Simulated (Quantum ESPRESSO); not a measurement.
# TiO2 (Anatase): band edges, effective masses and transport, part 3 of 7

Wanted: the gap, valleys, effective masses and constant-relaxation-time transport of TiO2 (Anatase).

Quantum ESPRESSO 7.5; DFT PBEsol, scalar-relativistic, plane waves, GBRV ultrasoft pseudopotentials.

So far, gap on the ground-state mesh (eV): step 2 (a first look on a coarse mesh) 2.12; step 3 (relaxation) 2.14. The relaxed cell has a = 3.772, c = 9.551 Å (conventional setting).

## 4. Ground state

The self-consistent density of the unstrained cell, on which its band runs build.

The input, scf.in:

```
&CONTROL
  calculation = 'scf'
  prefix      = 'x'
  outdir      = './tmp'
  pseudo_dir  = './pseudo'
  tprnfor     = .true.
  tstress     = .true.
/
&SYSTEM
  ibrav       = 0
  nat         = 6
  ntyp        = 2
  ecutwfc     = 45.0
  ecutrho     = 270.0
  occupations = 'fixed'
  nbnd        = 26
/
&ELECTRONS
  conv_thr         = 1.0d-12
  mixing_beta      = 0.7
  electron_maxstep = 100
/
ATOMIC_SPECIES
 Ti     47.8670  Ti.upf
 O      15.9990  O.upf
CELL_PARAMETERS angstrom
    -1.886149862    1.886149862    4.775344986
     1.886149862   -1.886149862    4.775344986
     1.886149862    1.886149862   -4.775344986
ATOMIC_POSITIONS crystal
 Ti     0.000000000   0.000000000   0.000000000
 Ti     0.750000000   0.250000000   0.500000000
 O      0.207620695   0.207620695   0.000000000
 O      0.957620695   0.457620695   0.500000000
 O      0.542379305   0.042379305   0.500000000
 O      0.792379305   0.792379305   0.000000000
K_POINTS automatic
 8 8 8 0 0 0
```

Launch:

```console
OMP_NUM_THREADS=1 mpirun -n 4 pw.x -nk 4 -in scf.in > scf.out
```

Output:

```text
[banner, memory and clock lines left out]
Program PWSCF v.7.5

     Message from routine setup:
     using ibrav=0 with symmetry is DISCOURAGED, use correct ibrav instead

     G-vector sticks info

     bravais-lattice index     =            0
     lattice parameter (alat)  =      10.3365  a.u.
     unit-cell volume          =     458.5785 (a.u.)^3
     number of atoms/cell      =            6
     number of atomic types    =            2
     number of electrons       =        48.00
     number of Kohn-Sham states=           26
     kinetic-energy cutoff     =      45.0000  Ry
     charge density cutoff     =     270.0000  Ry
     scf convergence threshold =      1.0E-12
     mixing beta               =       0.7000
     number of iterations used =            8  plain     mixing
     Exchange-correlation= SLA  PW   PSX  PSC
                           (   1   4  10   8   0   0   0)

     celldm(1)=  10.336481  celldm(2)=   0.000000  celldm(3)=   0.000000
     celldm(4)=   0.000000  celldm(5)=   0.000000  celldm(6)=   0.000000

     crystal axes: (cart. coord. in units of alat)
               a(1) = (  -0.344828   0.344828   0.873033 )
               a(2) = (   0.344828  -0.344828   0.873033 )
               a(3) = (   0.344828   0.344828  -0.873033 )

     reciprocal axes: (cart. coord. in units 2 pi/alat)
               b(1) = (  0.000000  1.449999  0.572716 )
               b(2) = (  1.449999  0.000000  0.572716 )
               b(3) = (  1.449999  1.449999  0.000000 )

     PseudoPot. # 1 for Ti read from file:
     ./pseudo/Ti.upf
     Pseudo is Ultrasoft + core correction, Zval = 12.0
     Using radial grid of  851 points,  6 beta functions with:
                l(1) =   0
                l(2) =   0
                l(3) =   1
                l(4) =   1
                l(5) =   2
                l(6) =   2
     Q(r) pseudized with  6 coefficients,  rinner =    1.000   1.000   1.000
                                                       1.000   1.000

     PseudoPot. # 2 for O  read from file:
     ./pseudo/O.upf
     Pseudo is Ultrasoft + core correction, Zval =  6.0
     Using radial grid of  737 points,  5 beta functions with:
                l(1) =   0
                l(2) =   0
                l(3) =   1
                l(4) =   1
                l(5) =   2
     Q(r) pseudized with  8 coefficients,  rinner =    0.900   0.900   0.900
                                                       0.900   0.900

     atomic species   valence    mass     pseudopotential
     Ti               12.00    47.86700     Ti( 1.00)
     O                 6.00    15.99900     O ( 1.00)

     16 Sym. Ops., with inversion, found ( 8 have fractional translation)

   Cartesian axes

     site n.     atom                  positions (alat units)
         1        Ti     tau(   1) = (   0.0000000   0.0000000   0.0000000  )
         2        Ti     tau(   2) = (   0.0000000   0.3448279   0.4365167  )
         3        O      tau(   3) = (   0.0000000  -0.0000000   0.3625196  )
         4        O      tau(   4) = (   0.0000000   0.3448279   0.7990364  )
         5        O      tau(   5) = (   0.0000000   0.3448279   0.0739971  )
         6        O      tau(   6) = (   0.0000000  -0.0000000   1.3835474  )

     number of k points=    59
                       cart. coord. in units 2pi/alat
        k(    1) = (   0.0000000   0.0000000   0.0000000), wk =   0.0039062
        k(    2) = (   0.1812499   0.1812499   0.0000000), wk =   0.0156250
        k(    3) = (   0.3624997   0.3624997   0.0000000), wk =   0.0156250
        k(    4) = (   0.5437496   0.5437496   0.0000000), wk =   0.0156250
        k(    5) = (  -0.7249994  -0.7249994   0.0000000), wk =   0.0078125
        k(    6) = (   0.1812499   0.0000000   0.0715895), wk =   0.0312500
        k(    7) = (   0.3624997   0.1812499   0.0715895), wk =   0.0625000
        k(    8) = (   0.5437496   0.3624997   0.0715895), wk =   0.0625000
        k(    9) = (   0.7249994   0.5437496   0.0715895), wk =   0.0625000
        k(   10) = (   0.3624997   0.0000000   0.1431789), wk =   0.0312500
        k(   11) = (   0.5437496   0.1812499   0.1431789), wk =   0.0625000
        k(   12) = (   0.7249994   0.3624997   0.1431789), wk =   0.0625000
        k(   13) = (   0.9062493   0.5437496   0.1431789), wk =   0.0312500
        k(   14) = (   0.1812499  -0.1812499   0.1431789), wk =   0.0312500
        k(   15) = (   0.5437496   0.0000000   0.2147684), wk =   0.0312500
        k(   16) = (   0.7249994   0.1812499   0.2147684), wk =   0.0625000
[...]
k(   52) = (   0.0000000   0.7249994   0.0000000), wk =   0.0156250
        k(   53) = (   0.1812499   0.9062493   0.0000000), wk =   0.0312500
        k(   54) = (  -1.0874991  -0.3624997   0.0000000), wk =   0.0156250
        k(   55) = (  -0.0000000  -0.0000000   0.4295368), wk =   0.0078125
        k(   56) = (  -1.4499988  -0.1812499  -0.0715895), wk =   0.0312500
        k(   57) = (   0.0000000   1.0874991  -0.0000000), wk =   0.0156250
        k(   58) = (  -1.2687490  -0.1812499  -0.0000000), wk =   0.0156250
        k(   59) = (  -1.4499988  -1.4499988  -0.5727157), wk =   0.0039062

     Dense  grid:    34327 G-vectors     FFT dimensions: (  60,  60,  60)

     Smooth grid:    18683 G-vectors     FFT dimensions: (  48,  48,  48)

     Check: negative core charge=   -0.000006

     Initial potential from superposition of free atoms

     starting charge      45.9999, renormalised to      48.0000

     negative rho (up, down):  2.244E-03 0.000E+00
     Starting wfcs are   36 randomized atomic wfcs

     per-process dynamical memory:    52.3 Mb

     Self-consistent Calculation

     iteration #  1     ecut=    45.00 Ry     beta= 0.70
     Davidson diagonalization with overlap
     ethr =  1.00E-02,  avg # of iterations =  2.0

     negative rho (up, down):  3.102E-03 0.000E+00

     total energy              =    -367.32142288 Ry
     estimated scf accuracy    <       1.16940119 Ry

     iteration #  2     ecut=    45.00 Ry     beta= 0.70
     Davidson diagonalization with overlap
     ethr =  2.44E-03,  avg # of iterations =  6.2

     negative rho (up, down):  1.652E-03 0.000E+00

     total energy              =    -364.63930428 Ry
     estimated scf accuracy    <      23.75952527 Ry

     iteration #  3     ecut=    45.00 Ry     beta= 0.70
     Davidson diagonalization with overlap
     ethr =  2.44E-03,  avg # of iterations =  5.5

     negative rho (up, down):  1.761E-03 0.000E+00

     total energy              =    -368.02237095 Ry
     estimated scf accuracy    <       0.29250833 Ry

[...]
-48.8160 -48.7575 -25.4244 -25.2092 -25.1902 -25.1230 -25.1065 -25.0091
   -10.1774  -9.1823  -9.0684  -8.7384   3.0647   3.2008   3.2101   3.7675
     4.8412   5.2618   5.3603   6.0639   6.1409   6.1411   6.5204   6.9449
     9.9848  10.1832

          k = 0.3625 0.3625 0.0000 (  2325 PWs)   bands (ev):

   -48.8077 -48.7630 -25.4197 -25.2722 -25.2123 -25.1628 -25.1009 -25.0094
    -9.7733  -8.9690  -8.8989  -8.6334   2.6016   2.8802   3.0968   3.9432
     4.3392   4.7015   4.8042   5.2413   5.4255   6.2566   6.6430   7.0045
    10.2210  10.3991

          k = 0.5437 0.5437 0.0000 (  2325 PWs)   bands (ev):

   -48.7961 -48.7719 -25.4097 -25.3372 -25.2307 -25.2049 -25.0823 -25.0256
    -9.2795  -8.8169  -8.6991  -8.5475   2.4572   2.7374   2.9272   3.6881
     3.8303   3.9213   4.3999   4.4230   5.0322   6.0215   6.8206   7.2067
    10.3688  10.7392

          k =-0.7250-0.7250 0.0000 (  2322 PWs)   bands (ev):

   -48.7834 -48.7834 -25.3847 -25.3847 -25.2301 -25.2301 -25.0536 -25.0536
    -8.9099  -8.9099  -8.5624  -8.5624   2.7315   2.7315   2.9899   2.9899
     3.3963   3.3963   4.5658   4.5658   5.1491   5.1491   7.1979   7.1979
    10.5968  10.5968

          k = 0.1812 0.0000 0.0716 (  2332 PWs)   bands (ev):

   -48.8169 -48.7572 -25.4218 -25.2009 -25.1820 -25.1150 -25.1041 -25.0151
[...]
9.7145  10.1638

          k = 0.3625 0.1812 0.0716 (  2333 PWs)   bands (ev):

[...]
10.2465  10.4941

          k = 0.5437 0.3625 0.0716 (  2323 PWs)   bands (ev):

[...]
10.2994  10.5069

          k = 0.7250 0.5437 0.0716 (  2332 PWs)   bands (ev):

[...]
10.4941  10.6536

          k = 0.3625 0.0000 0.1432 (  2340 PWs)   bands (ev):

[...]
10.2244  10.5041

          k = 0.5437 0.1812 0.1432 (  2333 PWs)   bands (ev):

[...]
10.3588  10.5668

          k = 0.7250 0.3625 0.1432 (  2330 PWs)   bands (ev):

[...]
10.4016  10.5132

          k = 0.9062 0.5437 0.1432 (  2328 PWs)   bands (ev):

[...]
10.5127  10.6433

          k = 0.1812-0.1812 0.1432 (  2338 PWs)   bands (ev):

[...]
9.9872  10.1775

          k = 0.5437 0.0000 0.2148 (  2332 PWs)   bands (ev):

[...]
k = 0.7250 0.1812 0.2148 (  2337 PWs)   bands (ev):

[...]
k = 0.9062 0.3625 0.2148 (  2339 PWs)   bands (ev):

[...]
k = 0.1812-0.3625 0.2148 (  2340 PWs)   bands (ev):

[...]
k =-0.7250-0.0000-0.2864 (  2342 PWs)   bands (ev):

[...]
k =-0.5437 0.1812-0.2864 (  2335 PWs)   bands (ev):

[...]
k =-0.3625 0.3625-0.2864 (  2346 PWs)   bands (ev):

[...]
k = 0.3625 0.3625 0.1432 (  2337 PWs)   bands (ev):

[...]
k = 0.0000-0.1812 0.2148 (  2341 PWs)   bands (ev):

[...]
k = 0.9062 0.5437 0.2864 (  2336 PWs)   bands (ev):

[...]
k =-0.0000-0.3625 0.2864 (  2346 PWs)   bands (ev):

[...]
k = 0.1812-0.1812 0.2864 (  2338 PWs)   bands (ev):

[...]
k =-1.4500-0.5437-0.2148 (  2340 PWs)   bands (ev):

[...]
k =-1.2687-0.3625-0.2148 (  2347 PWs)   bands (ev):

[...]
k = 0.0000 0.7250-0.1432 (  2339 PWs)   bands (ev):

[...]
k =-1.2687-0.5437-0.1432 (  2335 PWs)   bands (ev):

[...]
k =-1.0875-0.3625-0.1432 (  2351 PWs)   bands (ev):

[...]
k = 0.0000 0.5437-0.0716 (  2338 PWs)   bands (ev):

[...]
k = 0.1812 0.7250-0.0716 (  2344 PWs)   bands (ev):

[...]
k =-1.0875-0.5437-0.0716 (  2338 PWs)   bands (ev):

[...]
k = 0.0000 0.3625 0.0000 (  2327 PWs)   bands (ev):

[...]
k = 0.1812 0.5437 0.0000 (  2329 PWs)   bands (ev):

[...]
k = 0.3625 0.7250 0.0000 (  2332 PWs)   bands (ev):

[...]
k =-0.9062-0.5437 0.0000 (  2332 PWs)   bands (ev):

[...]
k = 0.7250 0.7250 0.2864 (  2340 PWs)   bands (ev):

[...]
k = 0.0000 0.0000 0.2864 (  2347 PWs)   bands (ev):

[...]
k =-0.0000-0.1812 0.3579 (  2345 PWs)   bands (ev):

[...]
k =-1.4500-0.3625-0.1432 (  2348 PWs)   bands (ev):

[...]
k =-1.2687-0.1812-0.1432 (  2358 PWs)   bands (ev):

[...]
k = 0.0000 0.9062-0.0716 (  2347 PWs)   bands (ev):

[...]
k =-1.2687-0.3625-0.0716 (  2350 PWs)   bands (ev):

[...]
k = 0.0000 0.7250 0.0000 (  2354 PWs)   bands (ev):

[...]
10.6486  10.6692

          k = 0.1812 0.9062 0.0000 (  2352 PWs)   bands (ev):

[...]
10.3743  10.5299

          k =-1.0875-0.3625 0.0000 (  2336 PWs)   bands (ev):

[...]
10.3643  10.3643

          k =-0.0000-0.0000 0.4295 (  2320 PWs)   bands (ev):

[...]
9.5711   9.8579

          k =-1.4500-0.1812-0.0716 (  2354 PWs)   bands (ev):

[...]
9.8086  10.0489

          k = 0.0000 1.0875-0.0000 (  2340 PWs)   bands (ev):

[...]
-9.6953  -9.3523  -9.0431  -8.8545   2.6341   3.4937   3.5611   3.7587
     4.6103   4.8786   4.9859   5.7318   5.9301   6.5480   6.5956   6.6070
    10.0727  10.6355

          k =-1.2687-0.1812-0.0000 (  2358 PWs)   bands (ev):

   -48.7869 -48.7869 -25.2679 -25.2679 -25.1861 -25.1861 -25.0801 -25.0801
    -9.6113  -9.6113  -8.9952  -8.9952   3.1069   3.1069   3.6467   3.6467
     4.8665   4.8665   5.6988   5.6988   6.2436   6.2436   6.7167   6.7167
    10.0745  10.0745

          k =-1.4500-1.4500-0.5727 (  2332 PWs)   bands (ev):

   -48.7874 -48.7874 -25.2238 -25.2238 -25.2049 -25.2049 -25.0819 -25.0819
    -9.7294  -9.7294  -9.0590  -9.0590   3.4599   3.4599   3.5016   3.5016
     5.1556   5.1556   5.8741   5.8741   5.9739   5.9739   7.1312   7.1312
     9.7125   9.7125

     highest occupied, lowest unoccupied level (ev):     7.2067    9.3507

!    total energy              =    -367.99656345 Ry
     estimated scf accuracy    <          7.6E-13 Ry

     The total energy is the sum of the following terms:
     one-electron contribution =    -160.10962237 Ry
     hartree contribution      =     101.02317293 Ry
     xc contribution           =     -64.53842363 Ry
     ewald contribution        =    -244.37169039 Ry

     convergence has been achieved in  19 iterations

     negative rho (up, down):  2.157E-03 0.000E+00

     Forces acting on atoms (cartesian axes, Ry/au):

     atom    1 type  1   force =     0.00000000    0.00000000   -0.00000000
     atom    2 type  1   force =    -0.00000000   -0.00000000   -0.00000000
     atom    3 type  2   force =    -0.00000000   -0.00000000   -0.00000325
     atom    4 type  2   force =    -0.00000000   -0.00000000   -0.00000325
     atom    5 type  2   force =     0.00000000    0.00000000    0.00000325
     atom    6 type  2   force =    -0.00000000   -0.00000000    0.00000325

     Total force =     0.000006     Total SCF correction =     0.000000

     Computing stress (Cartesian axis) and pressure

     negative rho (up, down):  2.157E-03 0.000E+00
          total   stress  (Ry/bohr**3)                   (kbar)     P=        0.03
   0.00000043  -0.00000000  -0.00000000            0.06       -0.00       -0.00
   0.00000000   0.00000043   0.00000000            0.00        0.06        0.00
  -0.00000000  -0.00000000  -0.00000028           -0.00       -0.00       -0.04

     XML data file, charge density, pseudopotentials, collected wavefunctions
```

Wall time 70 s (4 MPI ranks of Arm Neoverse V1, shared host); peak memory 0.11 GiB; 4.7 min of CPU time.

At this level the gap is 2.14 eV on the k-mesh of the self-consistent run, which can miss the band edges.

[end of part 3 of 7]

[Launcher and loader lines and one remark on files are left out of these logs.]

[Logs are printed without paths, hosts, clocks, repeated set-up lines and the standing remarks that a program may print on its own settings, such as how far it seeks lower states.]

[Hosts, paths, dates, database ids (printed as entryN), source tags and the programs' standing remarks are cut or masked in the printed files.]
